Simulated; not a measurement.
# What other settings do to the phonons of AlN (P6_3/mmc)

Wanted: the effect of changed and faulty phonon settings on AlN (P6_3/mmc).

Method: DFT LDA, scalar-relativistic, plane waves, PAW; PAW set soft_1.

Report form: the programs' logs are mostly left out.

## Step 1: Set-up

Symmetry: P6_3/mmc, No. 194, hexagonal system. Conventional cell: a = 3.276 Å, b = 3.276 Å, c = 4.101 Å, α = 90.00°, β = 90.00°, γ = 120.00°. Nearest to Al lie 5 N at 1.89 to 2.05 Å. Nearest to N lie 5 Al at 1.89 to 2.05 Å. Farther neighbours and most contacts between anions are not listed.

## Step 2: Linear response at the zone centre

The cell comes from relaxations at this level that are not shown. The zone centre comes first: it holds the modes that light can see, as far as symmetry allows. The response to a homogeneous field gives the Born charges and the dielectric tensor, and its change with displacement the Raman tensors.

Contents of input.yaml:

```yaml
crystal:
  lattice:
    - [3.2756806184, 0.0, 0.0]
    - [-1.6378403092, 2.8368226302, 0.0]
    - [0.0, 0.0, 4.1006263668]
  atoms:
    - { symbol: Al, position: [0.3333333333, 0.6666666667, 0.75] }
    - { symbol: Al, position: [0.6666666667, 0.3333333333, 0.25] }
    - { symbol: "N", position: [0.3333333333, 0.6666666667, 0.25] }
    - { symbol: "N", position: [0.6666666667, 0.3333333333, 0.75] }
kpoints:
  mp_grid: { grid: [9, 9, 8] }
hamiltonian:
  xc: lda
  pseudopotentials: { kind: paw, paw: { folder: soft_1 }, xc_functional: pbe }
scf:
  occupations: { method: fixed }
output:
  eigenvalues: true
phonons:
  method: dfpt
  dielectric: true
  rigid_motions: translations
  raman: true
```

Launch:

```console
dft run input.yaml --threads 4 --pin off --max-ram 10240MiB --backend cpu --events-out ev --progress --plain --runs-dir out
```

It took 90 s on 4 threads of Arm Neoverse V1, shared host; peak memory 1.1 GiB; 5.9 min of CPU time.

Numbers from this step:

* gap on the k-mesh: 3.619 eV
* volume per atom: 9.526 Å³
* sum-rule residual before enforcement: 2.36e-5 eV/Å²
* miss of the charge sum rule: 1.31e-4 e
* estimated error of the dielectric tensor: 0.01274
* estimated error of the Born charges: 0.01053 e
* point group: 6/mmm
* highest optical mode at the zone centre (no LO-TO term): 701.8 cm⁻¹
* lowest optical zone-centre mode: 285.8 cm⁻¹
* mean high-frequency dielectric constant: 4.572
* largest Born charge (third of the trace): 2.725 e
* mean static dielectric constant: 18.17
* top of the zone-centre spectrum with the field: 935.4 cm⁻¹

Without the LO-TO term. Patterns of degenerate modes are one choice out of their space. The modes at Γ (shares of kinetic energy by element, %):

```csv
mode,frequency (cm⁻¹),symmetry,Al %,N %
1,0.0,acoustic,66,34
2,0.0,acoustic,66,34
3,0.0,acoustic,66,34
4,285.8,A2u,34,66
5,338.1,E2g,79,21
6,338.1,E2g,79,21
7,417.6,B1g,100,0
8,685.9,E1u,34,66
9,685.9,E1u,34,66
10,687.6,B1g,0,100
11,701.8,E2g,21,79
12,701.8,E2g,21,79
```

Displacements in mode 4 (285.8 cm⁻¹), the largest set to 1:
```
Al1  0.00  0.00 -0.52
Al2  0.00  0.00 -0.52
N3   0.00  0.00  1.00
N4   0.00  0.00  1.00
```

Displacements in mode 6 (338.1 cm⁻¹), the largest set to 1:
```
Al1 -1.00  0.00  0.00
Al2  1.00  0.00  0.00
N3   0.72  0.00  0.00
N4  -0.72  0.00  0.00
```

Before it was imposed, the acoustic sum rule was missed by 2.4e-5 eV/Å² and the charge sum rule by 1.3e-4 e. Small misses are needed for a sound result but don't prove that mesh and cutoff are converged. The lowest optical mode is real, 286 cm⁻¹.

## Step 3: Phonons on a q mesh

Stability and thermal properties need the whole zone. Linear response on a 3×3×4 q mesh gives force constants as far as a supercell of that size would, and the tensors from the zone-centre run are typed in so that the long-range dipole term is interpolated apart.

input.yaml, the sections that differ from step 2:

```yaml
phonons:
  method: dfpt
  qmesh: [3, 3, 4]
  temperatures: { t_max: 1000, t_step: 50 }
  qpath:
    path:
      - [[0.0, 0.0, 0.0], [0.5, 0.0, 0.0], [0.33333333, 0.33333333, 0.0], [0.0, 0.0, 0.0], [0.0, 0.0, 0.5], [0.5, 0.0, 0.5], [0.33333333, 0.33333333, 0.5], [0.0, 0.0, 0.5]]
      - [[0.5, 0.0, 0.5], [0.5, 0.0, 0.0]]
      - [[0.33333333, 0.33333333, 0.5], [0.33333333, 0.33333333, 0.0]]
    npoints: 10
  non_analytic_term:
    high_frequency_dielectric_tensor: [[4.4381, 0.0, 0.0], [0.0, 4.4381, 0.0], [0.0, 0.0, 4.8404]]
    born_effective_charges:
      - { species: Al, tensor: [[2.5317, 0.0, 0.0], [0.0, 2.5317, 0.0], [0.0, 0.0, 3.1101]] }
      - { species: Al, tensor: [[2.5317, 0.0, 0.0], [0.0, 2.5317, 0.0], [0.0, 0.0, 3.1101]] }
      - { species: "N", tensor: [[-2.5317, 0.0, 0.0], [0.0, -2.5317, 0.0], [0.0, 0.0, -3.1101]] }
      - { species: "N", tensor: [[-2.5317, 0.0, 0.0], [0.0, -2.5317, 0.0], [0.0, 0.0, -3.1101]] }
    source: "zone-centre run at this cell"
# crystal, kpoints, hamiltonian, scf, output: as in step 2
```

The job ended after 76 s (4 threads; peak memory 0.73 GiB; 4.9 min of CPU time).

This step gave:

```
sum-rule residual before enforcement                    : 2.44e-5 eV/Å²
lowest frequency on the path                            : 0 cm⁻¹
highest frequency on the path or at a solved wavevector : 935.4 cm⁻¹
mean frequency                                          : 507.5 cm⁻¹
Debye temperature (second moment)                       : 1008 K
logarithmic mean frequency                              : 465.4 cm⁻¹
lowest mode on the q mesh (acoustic modes at Γ apart)   : 150.0 cm⁻¹
zero-point energy per atom                              : 94.39 meV
heat capacity at 300 K                                  : 15.57 J/(mol atoms K)
vibrational entropy at 300 K                            : 10.63 J/(mol atoms K)
```

Frequencies (cm⁻¹) solved at each irreducible wavevector; negative means imaginary. Frequencies by wavevector, by row:

```csv
q in reciprocal lattice units,star,mode 1,mode 2,mode 3,mode 4,mode 10,mode 11,mode 12
0 0 0,1,0,0,0,285.8,687.6,701.8,701.8
0 0 0.25,2,150.4,150.4,188.2,322.5,696.4,696.4,779
0 0 -0.5,1,264.2,264.2,264.2,264.2,687.4,727.5,727.5
0 0.3333 0,6,150,234.2,370.4,375.7,703.1,716.6,844.7
0 0.3333 0.25,12,230,230.3,337.4,379.7,707.1,734.8,833.5
0 0.3333 -0.5,6,271.6,271.6,328.9,328.9,683.6,787.4,787.4
0.3333 0.3333 0,2,285.1,314.3,314.3,469.3,715.4,715.4,763.9
0.3333 0.3333 0.25,4,293,293,345.3,446.9,726.2,726.2,751.1
0.3333 0.3333 -0.5,2,277.8,277.8,400.2,400.2,715.2,727.5,727.5
```

Symmetry leaves 9 wavevectors to solve. The lowest mode among them, the acoustic zeros apart, lies at q = (0, 0.333, 0) and is real, 150 cm⁻¹.

## Step 4: Test: three SCF iterations

The change under test: three SCF iterations. The ground state may not be reached. Against the base run the input also has no typed dielectric and Born tensors and no q mesh.

input.yaml, the sections that differ from step 3:

```yaml
scf:
  occupations: { method: fixed }
  max_iter: 3
phonons:
  method: dfpt
# crystal, kpoints, hamiltonian, output: as in step 3
```

Elapsed: 1.1 s, on 4 threads; peak memory 0.37 GiB.

The program's message: “did not converge after 3 iterations: dr2 = 9.13e-2 (threshold 1.00e-10), under the density mixer `msr1`, which `scf.mixing.algorithm: auto` chose by the deck's other keys (type `scf.mixing.algorithm: …”

The fault put into the input: too few SCF iterations.

## Step 5: Test: spin polarisation on

The change under test: spin polarisation on. A non-magnetic cell should fall back to the same result. Against the base run the input also has no typed dielectric and Born tensors, no q mesh and Gaussian smearing of 0.05 eV.

input.yaml, the sections that differ from step 4:

```yaml
crystal:
  lattice:
    - [3.2756806184, 0.0, 0.0]
    - [-1.6378403092, 2.8368226302, 0.0]
    - [0.0, 0.0, 4.1006263668]
  atoms:
    - { symbol: Al, position: [0.3333333333, 0.6666666667, 0.75], spin: 1.0 }
    - { symbol: Al, position: [0.6666666667, 0.3333333333, 0.25] }
    - { symbol: "N", position: [0.3333333333, 0.6666666667, 0.25] }
    - { symbol: "N", position: [0.6666666667, 0.3333333333, 0.75] }
scf:
  occupations: { method: gaussian, width: 0.05 }
output:
  eigenvalues: true
  populations: true
magnetization:
  spin_polarized: true
# kpoints, hamiltonian, phonons: as in step 4
```

Run time: 12 s. Hardware: 4 threads; peak memory 0.61 GiB; 46 s of CPU time.

Numbers from this step:

```
gap by spin                          : 3.619, 3.619 eV
sum-rule residual before enforcement : 4.35e-5 eV/Å²
```

Without the LO-TO term. Patterns of degenerate modes are one choice out of their space. Modes at Γ, with each element's share of the kinetic energy:

(Unchanged from step 2.)

With spin polarisation on the modes at Γ move by less than 0.1 cm⁻¹.

## Step 6: Test: first element's mass doubled

The change under test: first element's mass doubled. Force constants stay, and frequencies scale with the masses. Against the base run the input also has a 2×2×2 q mesh, no typed dielectric and Born tensors and a 10×10×8 k mesh.

Contents of input.yaml:

```yaml
crystal:
  lattice:
    - [3.2756806184, 0.0, 0.0]
    - [-1.6378403092, 2.8368226302, 0.0]
    - [0.0, 0.0, 4.1006263668]
  atoms:
    - { symbol: Al, position: [0.3333333333, 0.6666666667, 0.75] }
    - { symbol: Al, position: [0.6666666667, 0.3333333333, 0.25] }
    - { symbol: "N", position: [0.3333333333, 0.6666666667, 0.25] }
    - { symbol: "N", position: [0.6666666667, 0.3333333333, 0.75] }
kpoints:
  mp_grid: { grid: [10, 10, 8] }
hamiltonian:
  xc: lda
  pseudopotentials: { kind: paw, paw: { folder: soft_1 }, xc_functional: pbe }
scf:
  occupations: { method: fixed }
output:
  eigenvalues: true
phonons:
  method: dfpt
  qmesh: [2, 2, 2]
  temperatures: { t_max: 1000, t_step: 50 }
  qpath:
    path:
      - [[0.0, 0.0, 0.0], [0.5, 0.0, 0.0], [0.33333333, 0.33333333, 0.0], [0.0, 0.0, 0.0], [0.0, 0.0, 0.5], [0.5, 0.0, 0.5], [0.33333333, 0.33333333, 0.5], [0.0, 0.0, 0.5]]
      - [[0.5, 0.0, 0.5], [0.5, 0.0, 0.0]]
      - [[0.33333333, 0.33333333, 0.5], [0.33333333, 0.33333333, 0.0]]
    npoints: 10
  masses: [{ species: Al, mass: 53.963 }]
```

The job ended after 36 s (4 threads; peak memory 0.69 GiB; 2.3 min of CPU time).

Numbers from this step:

```yaml
sum_rule_residual_before_enforcement: 2.50e-5 eV/Å²
miss_of_the_charge_sum_rule: 1.94e-5 e
highest_frequency_on_the_path_or_at_a_solved_wavevector: 851.8 cm⁻¹
mean_frequency: 447.4 cm⁻¹
debye_temperature_second_moment: 918 K
logarithmic_mean_frequency: 391.5 cm⁻¹
highest_optical_mode_at_the_zone_centre_no_lo_to_term: 687.0 cm⁻¹
lowest_optical_zone_centre_mode: 251.1 cm⁻¹
top_of_the_zone_centre_spectrum_with_the_field: 851.8 cm⁻¹
lowest_mode_on_the_q_mesh_acoustic_modes_at_gamma_apart: 131.5 cm⁻¹
zero_point_energy_per_atom: 83.2 meV
heat_capacity_at_300_k: 17.00 J/(mol atoms K)
vibrational_entropy_at_300_k: 14.02 J/(mol atoms K)
```

Frequencies (cm⁻¹) solved at each irreducible wavevector; negative means imaginary. Frequencies by wavevector, by row:

```csv
q in reciprocal lattice units,star,mode 1,mode 2,mode 3,mode 4,mode 10,mode 11,mode 12
0 0 0,1,0,0,0,251.1,668.1,668.1,687
0 0 -0.5,1,200.6,200.6,200.6,200.6,640.3,695.5,695.5
0 -0.5 0,3,131.5,194.8,247.2,299.7,699.3,702.6,761.6
0 -0.5 -0.5,3,204.2,204.2,256.5,256.5,651.3,745.8,745.8
```

With first element's mass doubled the lowest optical mode at Γ goes from 285.8 to 251.1 cm⁻¹ and the highest from 701.8 to 687.0 cm⁻¹.

## Step 7: Test: a typed displacement of 0.08 Å

The change under test: a typed displacement of 0.08 Å. A short step drowns in force noise and a long one picks up anharmonic terms. Against the base run the input also has finite displacements, to which this key belongs, in place of linear response, in the unit cell and no typed dielectric and Born tensors.

input.yaml, the sections that differ from step 6:

```yaml
kpoints:
  mp_grid: { grid: [9, 9, 8] }
phonons:
  method: fd
  supercell: [1, 1, 1]
  amplitude: 0.08
# crystal, hamiltonian, scf, output: as in step 6
```

The job ended after 28 s (4 threads; peak memory 0.48 GiB).

This step gave:

| Quantity | Value |
| --- | --- |
| sum-rule residual before enforcement | 2.89e-4 eV/Å² |
| highest optical mode at the zone centre (no LO-TO term) | 701.8 cm⁻¹ |
| lowest optical zone-centre mode | 286.1 cm⁻¹ |

Without the LO-TO term. Patterns of degenerate modes are one choice out of their space. Modes at Γ, with each element's share of the kinetic energy:

```csv
mode,frequency (cm⁻¹),symmetry,Al %,N %
1,0.0,acoustic,66,34
2,0.0,acoustic,66,34
3,0.0,acoustic,66,34
4,286.1,A2u,34,66
5,338.1,E2g,79,21
6,338.1,E2g,79,21
7,417.7,B1g,100,0
8,686.0,E1u,34,66
9,686.0,E1u,34,66
10,687.7,B1g,0,100
11,701.8,E2g,21,79
12,701.8,E2g,21,79
```

With finite displacements and a typed displacement of 0.08 Å in place of linear response, the modes at Γ move by up to 0.3 cm⁻¹. The program judged the typed step too long and went on with 0.01 Å, as its log says.

## Step 8: Summary of results

```
highest optical mode at the zone centre (no LO-TO term), base                           : 702 cm⁻¹
lowest optical zone-centre mode, base                                                   : 286 cm⁻¹
highest optical mode at the zone centre (no LO-TO term), spin polarisation on           : 702 cm⁻¹
lowest optical zone-centre mode, spin polarisation on                                   : 286 cm⁻¹
highest optical mode at the zone centre (no LO-TO term), first element's mass doubled   : 687 cm⁻¹
lowest optical zone-centre mode, first element's mass doubled                           : 251 cm⁻¹
highest optical mode at the zone centre (no LO-TO term), a typed displacement of 0.08 Å : 702 cm⁻¹
lowest optical zone-centre mode, a typed displacement of 0.08 Å                         : 286 cm⁻¹
```

In words: With three SCF iterations the run did not converge: too few SCF iterations. With spin polarisation on the modes at Γ move by less than 0.1 cm⁻¹. With first element's mass doubled the lowest optical mode at Γ goes from 285.8 to 251.1 cm⁻¹ and the highest from 701.8 to 687.0 cm⁻¹. With finite displacements and a typed displacement of 0.08 Å in place of linear response, the modes at Γ move by up to 0.3 cm⁻¹. The program judged the typed step too long and went on with 0.01 Å, as its log says. The program warns that the interpolation holds no quadrupole term, so branches close to Γ can be off in this crystal. The PAW files were made for PBE and serve the other functionals too. These are harmonic frequencies at zero temperature: anharmonic shifts, linewidths and thermal expansion are left out.

[Logs are printed without paths, hosts, clocks, repeated set-up lines and the standing remarks that a program may print on its own settings, such as how far it seeks lower states.]

[Hosts, paths, dates, database ids (printed as entryN), source tags and the programs' standing remarks are cut or masked in the printed files.]
